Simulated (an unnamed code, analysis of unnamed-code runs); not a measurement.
## Na_i (8-fold void) (−1) in a 56-atom cell of Na2WO4 (Fd-3m)

How does the lattice of Na2WO4 (Fd-3m) respond to Na_i (8-fold void) at charge −1, and which states lie at the filling edge? The model is a cell of 56 host atoms with 1 Na put in.

Method: plane-wave PAW DFT, PBEsol; relaxation and single points of a defect supercell at fixed charge in a uniform background, in the unnamed code.

## Step 1: Starting point

The cell holds 57 atoms: 17 Na, 8 W and 32 O. Cell: a = 9.109 Å, b = 9.109 Å, c = 9.109 Å, α = 90.0°, β = 90.0°, γ = 90.0°. It derives from Na2WO4 (space group Fd-3m). Nearest the centre at fractional (0.250, 0.250, 0.250): Na57 at 0.00 Å, Na1 at 1.97 Å, Na13 at 1.97 Å, Na5 at 1.97 Å, Na9 at 1.97 Å, O41 at 2.16 Å, O45 at 2.16 Å, O49 at 2.16 Å. The cell carries charge −1.

Screening for the image-charge correction: ε∞ = 2.86, ε0 = 6.10, from a response run on this crystal (DFPT, PBEsol) at that run's own cell.

The cell's shortest repeat is 9.1 Å.

The total moment is held at 2 μB.

## Step 2: Relaxation, PBEsol

Each atom starts 0.05 Å or so off its site in a random direction: a symmetric start keeps its symmetry, and would miss off-centre moves and Jahn–Teller distortions. Forces are taken at the zone centre alone. The cell holds 1 electron more than the neutral one, with a uniform background that keeps it neutral on the whole. The moment is locked at 2 μB to get this spin state; other moments, where tried, are runs of their own.

File qm1_M2.relax_smeared/input.yaml:

```yaml
crystal:
  lattice:
    - [9.10882359, 0.0, 0.0]
    - [0.0, 9.10882359, 0.0]
    - [0.0, 0.0, 9.10882359]
  atoms:
    - { symbol: Na, position: [0.125, 0.375, 0.375] }
    - { symbol: Na, position: [0.125, 0.875, 0.875] }
    - { symbol: Na, position: [0.625, 0.375, 0.875] }
    - { symbol: Na, position: [0.625, 0.875, 0.375] }
    - { symbol: Na, position: [0.375, 0.125, 0.375] }
    - { symbol: Na, position: [0.375, 0.625, 0.875] }
    - { symbol: Na, position: [0.875, 0.125, 0.875] }
    - { symbol: Na, position: [0.875, 0.625, 0.375] }
    - { symbol: Na, position: [0.375, 0.375, 0.125] }
    - { symbol: Na, position: [0.375, 0.875, 0.625] }
    - { symbol: Na, position: [0.875, 0.375, 0.625] }
    - { symbol: Na, position: [0.875, 0.875, 0.125] }
    - { symbol: Na, position: [0.125, 0.125, 0.125] }
    - { symbol: Na, position: [0.125, 0.625, 0.625] }
    - { symbol: Na, position: [0.625, 0.125, 0.625] }
    - { symbol: Na, position: [0.625, 0.625, 0.125] }
    - { symbol: W, position: [0.25, 0.25, 0.75] }
    - { symbol: W, position: [0.25, 0.75, 0.25] }
    - { symbol: W, position: [0.75, 0.25, 0.25] }
    - { symbol: W, position: [0.75, 0.75, 0.75] }
    - { symbol: W, position: [0.0, 0.0, 0.5] }
    - { symbol: W, position: [0.0, 0.5, 0.0] }
    - { symbol: W, position: [0.5, 0.0, 0.0] }
    - { symbol: W, position: [0.5, 0.5, 0.5] }
    - { symbol: O, position: [0.36327612, 0.13672388, 0.63672388] }
    - { symbol: O, position: [0.36327612, 0.63672388, 0.13672388] }
    - { symbol: O, position: [0.86327612, 0.13672388, 0.13672388] }
    - { symbol: O, position: [0.86327612, 0.63672388, 0.63672388] }
    - { symbol: O, position: [0.13672388, 0.36327612, 0.63672388] }
    - { symbol: O, position: [0.13672388, 0.86327612, 0.13672388] }
    - { symbol: O, position: [0.63672388, 0.36327612, 0.13672388] }
    - { symbol: O, position: [0.63672388, 0.86327612, 0.63672388] }
    - { symbol: O, position: [0.13672388, 0.13672388, 0.86327612] }
    - { symbol: O, position: [0.13672388, 0.63672388, 0.36327612] }
    - { symbol: O, position: [0.63672388, 0.13672388, 0.36327612] }
    - { symbol: O, position: [0.63672388, 0.63672388, 0.86327612] }
    - { symbol: O, position: [0.36327612, 0.36327612, 0.86327612] }
    - { symbol: O, position: [0.36327612, 0.86327612, 0.36327612] }
    - { symbol: O, position: [0.86327612, 0.36327612, 0.36327612] }
    - { symbol: O, position: [0.86327612, 0.86327612, 0.86327612] }
    - { symbol: O, position: [0.38672388, 0.11327612, 0.11327612] }
    - { symbol: O, position: [0.38672388, 0.61327612, 0.61327612] }
    - { symbol: O, position: [0.88672388, 0.11327612, 0.61327612] }
    - { symbol: O, position: [0.88672388, 0.61327612, 0.11327612] }
    - { symbol: O, position: [0.11327612, 0.38672388, 0.11327612] }
    - { symbol: O, position: [0.11327612, 0.88672388, 0.61327612] }
    - { symbol: O, position: [0.61327612, 0.38672388, 0.61327612] }
    - { symbol: O, position: [0.61327612, 0.88672388, 0.11327612] }
    - { symbol: O, position: [0.11327612, 0.11327612, 0.38672388] }
    - { symbol: O, position: [0.11327612, 0.61327612, 0.88672388] }
    - { symbol: O, position: [0.61327612, 0.11327612, 0.88672388] }
    - { symbol: O, position: [0.61327612, 0.61327612, 0.38672388] }
    - { symbol: O, position: [0.38672388, 0.38672388, 0.38672388] }
    - { symbol: O, position: [0.38672388, 0.88672388, 0.88672388] }
    - { symbol: O, position: [0.88672388, 0.38672388, 0.88672388] }
    - { symbol: O, position: [0.88672388, 0.88672388, 0.38672388] }
  supercell: [1, 1, 1]
  defects: [{ interstitial: { symbol: Na, position: [0.25, 0.25, 0.25] } }]
total_charge: -1
basis:
  ecutwfc: 420
  xc_grid: 2
hamiltonian:
  xc: pbesol
  pseudopotentials: { kind: paw, paw: { folder: soft_1 }, xc_functional: pbe }
kpoints:
  mp_grid: { grid: [1, 1, 1] }
magnetization:
  spin_polarized: true
  initial_magnetization: 2
  spin_locking: { lock_magnetization: hard }
scf:
  occupations: { method: fermi_dirac, width: 0.01 }
  max_iter: 80
output:
  forces: true
  charged_corrections: { epsilon: 2.86, static_epsilon: 6.1 }
relax:
  f_tol: 0.01
  max_steps: 80
  random_displacement: { amplitude: 0.05, seed: 765 }
checkpoint:
  write: "../qm1_M2.relax_smeared.run"
  compress: false
  write_wavefunctions: true
  write_every: 100000
```

Command:

```bash
> dft run input.yaml --threads 4 --pin off --max-ram 7536MiB --backend cpu --events-out ev --progress --plain --runs-dir out
```

Numbers of over 12 decimals in the logs are rounded to 6 here.

Log:

```text
[... repeated set-up lines and file paths are left out, and long positions are rounded to six places ...]
Engine: dft, aarch64-unknown-linux-gnu
Pseudopotentials: kind: paw
Pseudopotential: Na, paw, valence charge 9, recommended cutoff 420 eV (normal), soft_1/Na.paw
Pseudopotential: W, paw, valence charge 14, recommended cutoff 420 eV (normal), soft_1/W.paw
Pseudopotential: O, paw, valence charge 6, recommended cutoff 420 eV (normal), soft_1/O.paw
Functional definition: PBEsol
  exchange = pbesol_x
  correlation = pbesol_c
Crystal: 57 atoms, lattice volume = 755.765 Å³
Basis set: ecut = 420 eV, 14771 PW (Γ), exchange–correlation on 128×128×128 points (8 copies of the dense FFT grid, shifted against one another)
Bands: 287, of which v1, the nominal top of the filled ones, is band 229 counted from 1 (228 counted from 0)
Symmetry: 1 space group operations
k-points: 1
Non-local potential: Na, projectors of the file, l = 0: 3, l = 1: 2, l = 2: 1
Non-local potential: W, projectors of the file, l = 0: 3, l = 1: 2, l = 2: 2, l = 3: 1
Non-local potential: O, projectors of the file, l = 0: 2, l = 1: 2, l = 2: 1
PAW form: soft (Blöchl's): semilocal exchange-correlation on the pseudo side does not see the compensation charge
PAW frozen core: Na, regenerated for the run's functional, and the local potential with it (the file was generated under x = pbe(κ = 0.804, μ = 0.219515), c = pbe(β = 0.066725))
PAW frozen core: W, regenerated for the run's functional, and the local potential with it (the file was generated under x = pbe(κ = 0.804, μ = 0.219515), c = pbe(β = 0.066725))
PAW frozen core: O, regenerated for the run's functional, and the local potential with it (the file was generated under x = pbe(κ = 0.804, μ = 0.219515), c = pbe(β = 0.066725))
PAW one-centre angular grid: Na, 110 points (default); XC on 64 Gauss nodes
PAW one-centre angular grid: W, 590 points (default); XC on 64 Gauss nodes
PAW one-centre angular grid: O, 110 points (default); XC on 64 Gauss nodes
Initial density: superposition of atomic densities (chi_scale 0.1, normalization cell, long waves kept (reshape's long-wave potential 0.44 eV rms))
Starting moments: Σ|m| = 2 μB on 57 of 57 sites
Initial wavefunctions: pseudopotential atomic-orbital guess
Functional: x = pbesol(κ = 0.804, μ = 0.123457), c = pbesol(β = 0.046)
SCF iter   1: F=—  HF=-125094.358175 eV  |F-HF|=—  |Δ(HF+E_count)|=         —  Δρ=4.84e-2 (↑4.84e-2 ↓4.74e-2)  dr2=1.32e2  dr2_m=7.61e-2  M=2.000 μB ∫|m|=2.007 μB  β_m=0.30  ethr=3.10e-3  ⟨swp⟩=6.0  Hψ=2210  notcnv=0
preconditioner: auto → Resta (q_TF=auto, 2.510 Å⁻¹)  ε∞=6.6  [insulator: Δε(μ)=0.403 eV  Ē_g=7.958 eV  σ=0.010 eV  W_gap=1.00  n_scr=202 (ndim 8)  ℏωp=18.8 eV  f_vac=0.000  D(μ)=0.00/eV (n_scr^D=0)  ε∞_Penn≈6.6]
spin=Collinear: Resta preconditioning applied to the charge; magnetization (m = ρ↑ − ρ↓) channel mixes plain (no charge-response kernel on spin).
SCF iter   2: F=—  HF=-125100.847514 eV  |F-HF|=—  |Δ(HF+E_count)|=    6.49e0  Δρ=3.16e-2 (↑3.16e-2 ↓3.13e-2)  dr2=6.60e1  dr2_m=2.53e-2  M=2.000 μB ∫|m|=2.011 μB  β_m=0.61  ethr=3.10e-3  ⟨swp⟩=3.0  Hψ=1042  notcnv=0  defer=105
SCF iter   3: F=—  HF=-125121.863618 eV  |F-HF|=—  |Δ(HF+E_count)|=    2.10e1  Δρ=9.63e-3 (↑9.63e-3 ↓9.38e-3)  dr2=4.55e0  dr2_m=4.10e-2  M=2.000 μB ∫|m|=2.021 μB  β_m=0.70  ethr=3.10e-3  ⟨swp⟩=4.5  Hψ=1062  notcnv=0  defer=100
SCF iter   4: F=—  HF=-125120.795463 eV  |F-HF|=—  |Δ(HF+E_count)|=    1.07e0  Δρ=3.73e-3 (↑3.73e-3 ↓3.45e-3)  dr2=5.69e-1  dr2_m=3.78e-3  M=2.000 μB ∫|m|=2.023 μB  β_m=0.82  ethr=9.93e-4  ⟨swp⟩=6.0  Hψ=1152  notcnv=0  defer=100
SCF iter   5: F=—  HF=-125121.078299 eV  |F-HF|=—  |Δ(HF+E_count)|=   2.83e-1  Δρ=1.69e-3 (↑1.69e-3 ↓1.57e-3)  dr2=8.60e-2  dr2_m=7.03e-4  M=2.000 μB ∫|m|=2.036 μB  β_m=0.91  ethr=1.24e-4  ⟨swp⟩=6.5  Hψ=966  notcnv=0  defer=100
SCF iter   6: F=—  HF=-125121.068226 eV  |F-HF|=—  |Δ(HF+E_count)|=         —  Δρ=8.54e-4 (↑8.03e-4 ↓8.54e-4)  dr2=1.71e-2  dr2_m=2.10e-4  M=2.000 μB ∫|m|=2.047 μB  β_m=0.91  ethr=1.88e-5  ⟨swp⟩=7.0  Hψ=1133  notcnv=0  defer=94
SCF iter   7: F=—  HF=-125121.078411 eV  |F-HF|=—  |Δ(HF+E_count)|=   1.02e-2  Δρ=3.02e-4 (↑3.02e-4 ↓1.85e-4)  dr2=1.45e-3  dr2_m=1.20e-4  M=2.000 μB ∫|m|=2.049 μB  β_m=0.90  ethr=3.73e-6  ⟨swp⟩=3.5  Hψ=872  notcnv=0  defer=98
SCF iter   8: F=—  HF=-125121.078859 eV  |F-HF|=—  |Δ(HF+E_count)|=   4.47e-4  Δρ=1.17e-4 (↑1.17e-4 ↓6.62e-5)  dr2=2.44e-4  dr2_m=1.64e-5  M=2.000 μB ∫|m|=2.049 μB  β_m=0.90  ethr=3.18e-7  ⟨swp⟩=5.0  Hψ=1071  notcnv=0  defer=94
SCF iter   9: F=—  HF=-125121.078946 eV  |F-HF|=—  |Δ(HF+E_count)|=   8.75e-5  Δρ=3.79e-5 (↑3.79e-5 ↓2.51e-5)  dr2=3.61e-5  dr2_m=1.78e-6  M=2.000 μB ∫|m|=2.049 μB  β_m=0.95  ethr=5.32e-8  ⟨swp⟩=2.0  Hψ=813  notcnv=0  defer=94
SCF iter  10: F=—  HF=-125121.078958 eV  |F-HF|=—  |Δ(HF+E_count)|=   1.16e-5  Δρ=2.20e-5 (↑2.20e-5 ↓1.41e-5)  dr2=1.08e-5  dr2_m=5.99e-7  M=2.000 μB ∫|m|=2.049 μB  β_m=0.97  ethr=7.89e-9  ⟨swp⟩=2.0  Hψ=833  notcnv=0  defer=94
SCF iter  11: F=—  HF=-125121.078959 eV  |F-HF|=—  |Δ(HF+E_count)|=   1.59e-6  Δρ=1.06e-5 (↑1.06e-5 ↓9.00e-6)  dr2=2.45e-6  dr2_m=6.01e-8  M=2.000 μB ∫|m|=2.049 μB  β_m=0.91  ethr=2.36e-9  ⟨swp⟩=2.0  Hψ=977  notcnv=0  defer=94
SCF iter  12: F=—  HF=-125121.078960 eV  |F-HF|=—  |Δ(HF+E_count)|=   7.11e-7  Δρ=3.95e-6 (↑3.95e-6 ↓2.68e-6)  dr2=3.82e-7  dr2_m=1.74e-8  M=2.000 μB ∫|m|=2.049 μB  β_m=0.96  ethr=5.34e-10  ⟨swp⟩=2.0  Hψ=832  notcnv=0  defer=94
SCF iter  13: F=—  HF=-125121.078960 eV  |F-HF|=—  |Δ(HF+E_count)|=   1.93e-7  Δρ=8.16e-6 (↑8.16e-6 ↓1.40e-6)  dr2=1.29e-6  dr2_m=1.07e-7  M=2.000 μB ∫|m|=2.049 μB  β_m=0.91  ethr=8.34e-11  ⟨swp⟩=1.0  Hψ=1599  notcnv=0
SCF iter  14: F=-125121.078960 eV  HF=-125121.078960 eV  |F-HF|=8.12e-8  |Δ(HF+E_count)|=   3.19e-8  Δρ=2.17e-6 (↑2.17e-6 ↓5.08e-7)  dr2=1.05e-7  dr2_m=7.43e-9  M=2.000 μB ∫|m|=2.049 μB  ethr=8.34e-11  ⟨swp⟩=2.0  Hψ=1034  notcnv=0
SCF 1 converged in 14 iterations: F = -125121.078960 eV  dr2 = 1.05e-7
  greatest PAW one-centre occupation: 1.001 electrons in one spin orbital (limit 2), on the Na atom at site 8 (counted from 0), in its partial waves of l = 1
relax step   1: F+E_penalty+E_count = -125121.07895998 eV  Δ(F+E_penalty+E_count) = +0.000e0 eV  max|allowed force component| = 4.480e0 eV/Å  Δτ_max = 0.0000 Å  (14 SCF iters, dr2 threshold 2.50e-6 eV, accepted)
[... the SCF cycles and remarks between the steps are left out from here to the last step ...]
[...]
relax step  48: F+E_penalty+E_count = -125125.59057109 eV  Δ(F+E_penalty+E_count) = -3.737e-2 eV  max|allowed force component| = 2.976e-1 eV/Å  Δτ_max = 0.1936 Å  (6 SCF iters, dr2 threshold 9.62e-5 eV, accepted)
relax step  49: F+E_penalty+E_count = -125125.64209738 eV  Δ(F+E_penalty+E_count) = -5.153e-2 eV  max|allowed force component| = 1.879e-1 eV/Å  Δτ_max = 0.1466 Å  (9 SCF iters, dr2 threshold 4.50e-5 eV, accepted)
relax step  50: F+E_penalty+E_count = -125125.65082558 eV  Δ(F+E_penalty+E_count) = -8.728e-3 eV  max|allowed force component| = 6.972e-2 eV/Å  Δτ_max = 0.0409 Å  (7 SCF iters, dr2 threshold 1.41e-5 eV, accepted)
relax step  51: F+E_penalty+E_count = -125125.65468254 eV  Δ(F+E_penalty+E_count) = -3.857e-3 eV  max|allowed force component| = 2.454e-2 eV/Å  Δτ_max = 0.0244 Å  (9 SCF iters, dr2 threshold 6.69e-7 eV, accepted)
SCF iter   1: F=—  HF=-125125.653653 eV  |F-HF|=—  |Δ(HF+E_count)|=         —  Δρ=2.83e-4 (↑2.68e-4 ↓2.83e-4)  dr2=1.29e-3  dr2_m=2.36e-5  M=2.000 μB ∫|m|=2.106 μB  β_m=0.65  ethr=3.33e-6  ⟨swp⟩=5.0  Hψ=1173  notcnv=0  defer=93
SCF iter   2: F=—  HF=-125125.655032 eV  |F-HF|=—  |Δ(HF+E_count)|=   1.38e-3  Δρ=1.20e-4 (↑1.11e-4 ↓1.20e-4)  dr2=2.29e-4  dr2_m=2.39e-6  M=2.000 μB ∫|m|=2.106 μB  β_m=0.65  ethr=2.81e-7  ⟨swp⟩=2.0  Hψ=851  notcnv=0  defer=93
SCF iter   3: F=—  HF=-125125.654970 eV  |F-HF|=—  |Δ(HF+E_count)|=   6.16e-5  Δρ=2.27e-5 (↑2.27e-5 ↓2.15e-5)  dr2=1.12e-5  dr2_m=3.15e-7  M=2.000 μB ∫|m|=2.105 μB  β_m=0.66  ethr=5.01e-8  ⟨swp⟩=2.5  Hψ=935  notcnv=0  defer=93
SCF iter   4: F=—  HF=-125125.654971 eV  |F-HF|=—  |Δ(HF+E_count)|=   6.93e-7  Δρ=9.89e-6 (↑9.89e-6 ↓6.91e-6)  dr2=2.11e-6  dr2_m=1.11e-7  M=2.000 μB ∫|m|=2.105 μB  β_m=0.83  ethr=2.44e-9  ⟨swp⟩=2.0  Hψ=934  notcnv=0  defer=93
SCF iter   5: F=—  HF=-125125.654972 eV  |F-HF|=—  |Δ(HF+E_count)|=   1.01e-6  Δρ=1.77e-6 (↑1.77e-6 ↓1.77e-6)  dr2=1.07e-7  dr2_m=4.56e-10  M=2.000 μB ∫|m|=2.105 μB  β_m=0.91  ethr=4.61e-10  ⟨swp⟩=2.0  Hψ=983  notcnv=0  defer=93
SCF iter   6: F=—  HF=-125125.654972 eV  |F-HF|=—  |Δ(HF+E_count)|=   2.77e-8  Δρ=8.45e-7 (↑8.45e-7 ↓7.31e-7)  dr2=1.30e-8  dr2_m=3.74e-10  M=2.000 μB ∫|m|=2.105 μB  β_m=0.88  ethr=2.33e-11  ⟨swp⟩=2.0  Hψ=1016  notcnv=0  defer=93
iter 7 did not close the SCF: its close was put off for a magnetic moment that had not settled (scf_convergence_deferred on its scf_iter line)
SCF iter   7: F=-125125.654972 eV  HF=-125125.654972 eV  |F-HF|=3.55e-8  |Δ(HF+E_count)|=   1.34e-8  Δρ=1.19e-6 (↑1.19e-6 ↓4.63e-7)  dr2=4.08e-8  dr2_m=1.68e-9  M=2.000 μB ∫|m|=2.105 μB  β_m=0.93  ethr=2.83e-12  ⟨swp⟩=1.0  Hψ=1598  notcnv=0
SCF iter   8: F=-125125.654972 eV  HF=-125125.654972 eV  |F-HF|=4.13e-9  |Δ(HF+E_count)|=   4.03e-9  Δρ=3.67e-7 (↑3.67e-7 ↓2.12e-7)  dr2=4.85e-9  dr2_m=1.17e-10  M=2.000 μB ∫|m|=2.105 μB  ethr=2.83e-12  ⟨swp⟩=1.0  Hψ=1286  notcnv=0
SCF 52 converged in 8 iterations: F = -125125.654972 eV  dr2 = 4.85e-9
relax step  52: F+E_penalty+E_count = -125125.65497212 eV  Δ(F+E_penalty+E_count) = -2.896e-4 eV  max|allowed force component| = 6.001e-3 eV/Å  Δτ_max = 0.0068 Å  (8 SCF iters, accepted)
NSCF: frozen V_eff on 1 k-points
the band table was solved once a step of the walk had ended and its energy, with any forces and stress, was formed, with the checks that follow a solve (2131 applications of the Hamiltonian). They found nothing against the state; [...]
SCF converged after 8 iterations
Stability checked in part: among states of this total moment the steps that led to this state did not find it unstable. No probe was made; neither looks for a lower state of another moment (fixed_total_moment; see scf.lower_state_search)
Magnetization: 2.0000 μB (230.0000 up, 228.0000 down)
Absolute magnetization: 2.1140 μB (∫|ρ↑−ρ↓|, with the PAW one-centre terms)
Spin contamination: 0.0027 ħ² per cell (⟨S²⟩ above its minimum at these occupations)
Per-site moments (μB) at R_I (Å): [(0.00376066, 0.951929), (0.00181842, 0.951519), (0.0037726, 0.952014), [... 54 left out ...]
Free energy (F): -125125.654972 eV
Harris-Foulkes:  -125125.654972 eV  (|F-HF|=4.13e-9)
Internal energy: -125125.654972 eV  (E = F + TS)
E sigma→0 (E₀):  -125125.654972 eV
Fermi energy:    9.080396 (↑ 9.271197, ↓ 7.159705) eV
--- Per-component energies (eV) ---
  E_band       = -5919.302631
  E_kinetic    = 10666.266943
  E_local      = -43394.359525  (includes V_loc(G=0)·N_el)
  E_nonlocal   = 6256.310296
  E_hartree    = 15225.334881
  E_xc         = -5005.221952
  E_vxc        = -5545.358334  (∫ρ·V_xc dr)
  E_paw        = -77447.078918  (= ΣΔE_a)
  E_vpaw       = -4352.858310  (= ΣTr[D̂ρ^β])
  E_aug_tail   = 0.026563  (compensation charges beyond the density's cutoff)
  E_ewald      = -31430.767129
  E_core_change = 3.833870  (= ΣΔE_core)
  E_smearing   = -0.000000  (= −TS)
  E_closure    = 0.000000  (closes the sum)
  E_deformation_potential = -14.437401  (in the stress; not in F)
  Σ components = -125125.654972   (vs F -125125.654972, Δ=0.00e0)
--- Forces (eV/Å), atoms counted from 1 ---
  atom   1  Na    -0.00031543     0.00113823    -0.00015587
  atom   2  Na    -0.00082987    -0.00000977    -0.00022299
  [... 2 atoms left out ...]
  atom   5  Na    -0.00111372    -0.00072109     0.00048400
  [... 3 atoms left out ...]
  atom   9  Na    -0.00097585    -0.00199831     0.00001002
  [... 3 atoms left out ...]
  atom  13  Na     0.00092830    -0.00064671    -0.00046542
  [... 11 atoms left out ...]
  atom  25  O     -0.00173187     0.00063935     0.00044156
  [... 15 atoms left out ...]
  atom  41  O      0.00308390    -0.00508821     0.00069159
  [... 3 atoms left out ...]
  atom  45  O     -0.00102852     0.00027768     0.00050502
  [... 3 atoms left out ...]
  atom  49  O      0.00155123    -0.00068234    -0.00241253
  [... 3 atoms left out ...]
  atom  53  O      0.00011399    -0.00023320     0.00031649
  [... 3 atoms left out ...]
  atom  57  Na     0.00076431     0.00270775     0.00092499
  max |Σ_I F_I| component: 1.66e-4 eV/Å
--- Charged-cell corrections in eV (Makov–Payne, q = -1.000 e, ε = 6.100) ---
  F (periodic)     = -125125.654972  (uncorrected; the corrections below are reported, never added to it)
  E_corr1          = +0.367650  (monopole, q²α_M/2εL)
  F Makov-Payne    = -125125.287322  (F + E_corr1; no measured alignment; for a localised charge, not one spread in a band: unchecked)
  no potential alignment in this run, which stands beside a crystal: run the host's input off dft write-host-input, and read the two finished runs by dft place-levels (neither reads a slab, a wire or a sheet, whose cell leaves a vacuum)
--- Band table (eV) ---
  k-point 0 ↑: bands = ["-68.5021", "-68.5020", "-68.5015", "-68.5014", [... 279 left out ...] "14.4625", "14.5070", "14.5855", "14.6060"]
  k-point 0 ↓: bands = ["-68.4864", "-68.4861", "-68.4857", "-68.4854", [... 279 left out ...] "14.5233", "14.6218", "14.6820", "14.6885"]
--- Relaxed structure (52 steps of the walk, 48 accepted, 0 SCFs on fresh bases) ---
  F+E_penalty+E_count = -125125.65497212 eV   max|allowed force component| = 6.001e-3 eV/Å
  atoms:
    - { symbol: Na, position: [0.116406, 0.366405, 0.382842] }
    - { symbol: Na, position: [0.123802, 0.873228, 0.878626] }
    [... 2 atoms left out ...]
    - { symbol: Na, position: [0.369953, 0.128478, 0.385628] }
    [... 3 atoms left out ...]
    - { symbol: Na, position: [0.311340, 0.499885, 0.188673] }
    [... 3 atoms left out ...]
    - { symbol: Na, position: [0.113465, 0.128419, 0.129510] }
    [... 11 atoms left out ...]
    - { symbol: O, position: [0.356897, 0.137041, 0.637424] }
    [... 15 atoms left out ...]
    - { symbol: O, position: [0.357857, 0.031465, 0.141368] }
    [... 3 atoms left out ...]
    - { symbol: O, position: [0.108597, 0.383970, 0.117027] }
    [... 3 atoms left out ...]
    - { symbol: O, position: [0.104745, 0.113364, 0.394609] }
    [... 3 atoms left out ...]
    - { symbol: O, position: [0.382336, 0.383979, 0.391444] }
    [... 3 atoms left out ...]
    - { symbol: Na, position: [0.433044, 0.246856, 0.065650] }
```

Wall time 9.9 min (4 threads of Arm Neoverse V2, shared host); peak memory 1.5 GiB; 38 min of CPU time.

Relaxation path (22 of 52):

```tsv
step	energy less that of the first step (eV)	largest force component (eV/Å)
1	0.0000	4.4795
3	-3.0668	0.3835
6	-3.2083	0.2709
8	-3.2440	0.1106
11	-3.2696	0.0363
13	-3.2701	0.0386
16	-3.2709	0.0022
18	-3.2709	0.0024
20	-3.2709	0.0023
23	-3.2711	0.0137
25	-3.2716	0.0216
28	-3.2251	0.3863
30	-3.2734	0.0095
33	-3.2759	0.0223
35	-3.2795	0.1146
37	-3.2968	0.0933
40	-3.4730	0.4334
42	-3.7913	0.3214
45	-4.3234	0.3600
47	-4.4742	0.4176
50	-4.5719	0.0697
52	-4.5760	0.0060
```

Relaxation steps 7, 13, 28, 29 were tried and not accepted.

The atoms that moved most (Å, from the sites as typed, ahead of the random displacement, the mean shift of all atoms taken out):

```tsv
atom	dx	dy	dz	length
Na57	1.672	-0.033	-1.679	2.370
Na9	-0.575	1.133	0.580	1.397
O41	-0.258	-0.749	0.256	0.833
O26	0.217	0.711	-0.217	0.775
W23	-0.125	-0.579	0.126	0.606
W18	0.085	0.540	-0.085	0.554
O51	-0.307	-0.226	0.307	0.489
O34	0.266	0.188	-0.266	0.421
```

The largest force component ends at 0.0060 eV/Å, within the tolerance of 0.01 eV/Å. The energy fell by 4.58 eV, counted from the randomly displaced start.

Neighbours of Na57 at the end:

```tsv
atom	distance (Å)
O41	2.190
O37	2.223
O31	2.225
O51	2.365
Na3	2.785
Na9	2.792
W23	2.903
Na13	3.158
Na5	3.160
```

(Continued in part 2 of 2.)

[Logs are printed without paths, hosts, clocks, repeated set-up lines and the standing remarks that a program may print on its own settings, such as how far it seeks lower states.]

[Hosts, paths, dates, database ids (printed as entryN), source tags and the programs' standing remarks are cut or masked in the printed files.]

[A defect's name tells the site on which it was built; relaxed atoms can leave that site.]

[For some hosts the program warned that the k-mesh of the response run may be too coarse for force constants and the static dielectric constant; such warnings are not shown here.]
